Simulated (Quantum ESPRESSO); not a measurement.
The Ge K edge of atom 5 in GeSe2 (I-42d), with 4 Se at 2.37 Å (distorted tetrahedral, site symmetry -4), was computed in 2 ways: full core hole (charged cell) and no core hole. Program and functional: Quantum ESPRESSO XSpectra, LDA, Lorentzian half width 0.98 eV up to 4 eV, rising linearly to 1.75 eV at 25 eV (not a setting of the program: the run's 0.4 eV curve was folded afterwards with a further Lorentzian); cells of 6 atoms.

Each run is counted from its own lowest empty level or Fermi level and scaled to a mean of 1 over its first 20 eV. (XSpectra's own axis starts at xe0, in the gap; it has been shifted.)

```
E (eV)  run 1  run 2
  -2.0   0.15   0.17
  -1.5   0.18   0.21
  -1.0   0.23   0.27
  -0.5   0.29   0.34
   0.0   0.39   0.47
   0.5   0.54   0.66
   1.0   0.75   0.96
   1.5   1.07   1.41
   2.0   1.46   2.00
   2.5   1.78   2.43
   3.0   1.91   2.39
   3.5   1.84   2.02
   4.0   1.67   1.63
   4.5   1.49   1.38
   5.0   1.27   1.22
   5.5   1.09   1.04
   6.0   1.00   0.88
   6.5   0.97   0.82
   7.0   0.98   0.82
   7.5   0.99   0.85
   8.0   0.99   0.87
   8.5   1.00   0.89
   9.0   0.99   0.90
   9.5   1.00   0.91
  10.0   1.00   0.90
  10.5   1.00   0.90
  11.0   0.98   0.89
  11.5   0.95   0.87
  12.0   0.91   0.84
  12.5   0.87   0.81
  13.0   0.84   0.77
  13.5   0.82   0.74
  14.0   0.80   0.73
  14.5   0.79   0.71
  15.0   0.77   0.71
  15.5   0.76   0.71
  16.0   0.75   0.70
  16.5   0.75   0.70
  17.0   0.76   0.70
  17.5   0.77   0.71
  18.0   0.78   0.73
  18.5   0.78   0.74
  19.0   0.78   0.74
  19.5   0.77   0.73
  20.0   0.77   0.73
  20.5   0.77   0.73
  21.0   0.76   0.72
  21.5   0.75   0.72
  22.0   0.76   0.72
  22.5   0.76   0.72
  23.0   0.77   0.73
  23.5   0.77   0.73
  24.0   0.76   0.73
  24.5   0.75   0.72
  25.0   0.74   0.71
  25.5   0.74   0.70
  26.0   0.73   0.70
  26.5   0.73   0.70
  27.0   0.74   0.70
  27.5   0.74   0.70
  28.0   0.74   0.70
  28.5   0.74   0.71
  29.0   0.74   0.71
  29.5   0.74   0.71
  30.0   0.73   0.70
  30.5   0.73   0.69
  31.0   0.72   0.69
  31.5   0.72   0.68
  32.0   0.71   0.67
```

Which run is which?

Run 1: no core hole (area from −2 to 6 eV 8.3, main maxima 3.1 eV (1.91)). Run 2: full core hole (charged cell) (area from −2 to 6 eV 9.5, main maxima 2.7 eV (2.48) and 9.7 eV (0.91)). With each curve scaled to its own mean, the area from −2 to 6 eV with the hole is 9.5 against 8.3, and the centre of weight from −1 to 20 eV moves by -0.6 eV (first and strongest maxima below 20 eV: 3.1 eV (1.91) without the hole, 2.7 eV (2.48) and 9.7 eV (0.91) with it); the shape changes all the same, by 16 % r.m.s.

Measured cost of this study's runs, whether or not they are used above (LDA, GeSe2, 6 atoms, cutoff 40 Ry), all on 4 MPI ranks of Arm Neoverse V1, shared host:

| program | run | k-mesh | core hole | wall time |
| --- | --- | --- | --- | --- |
| Quantum ESPRESSO's pw.x | SCF | 6×6×6 | – | 20 s |
| Quantum ESPRESSO's xspectra.x | absorption spectrum | 4×4×4 | – | 62 s |
| Quantum ESPRESSO's pw.x | SCF | 4×4×4 | FCH | 8.2 s |
| Quantum ESPRESSO's xspectra.x | absorption spectrum | 4×4×4 | FCH | 52 s |

Each time is that of one step. Some steps read the files of earlier runs, which need not all be listed here.

[Banner, clock and machine lines of the logs are left out without a mark of their own.]

[Logs are printed without paths, hosts, clocks, repeated set-up lines and the standing remarks that a program may print on its own settings, such as how far it seeks lower states.]

[Hosts, paths, dates, database ids (printed as entryN), source tags and the programs' standing remarks are cut or masked in the printed files.]

[Lists of maxima count a maximum above −3 eV only where it reaches 4 % of the highest in the window and stands out from its surroundings by 2 % of it (1.5 % where it reaches 55 %); shoulders and weaker maxima are passed over, and of the rest the first, up to two pre-edge ones and the few strongest are named.]

[This study's Quantum ESPRESSO runs used version 7.5.]
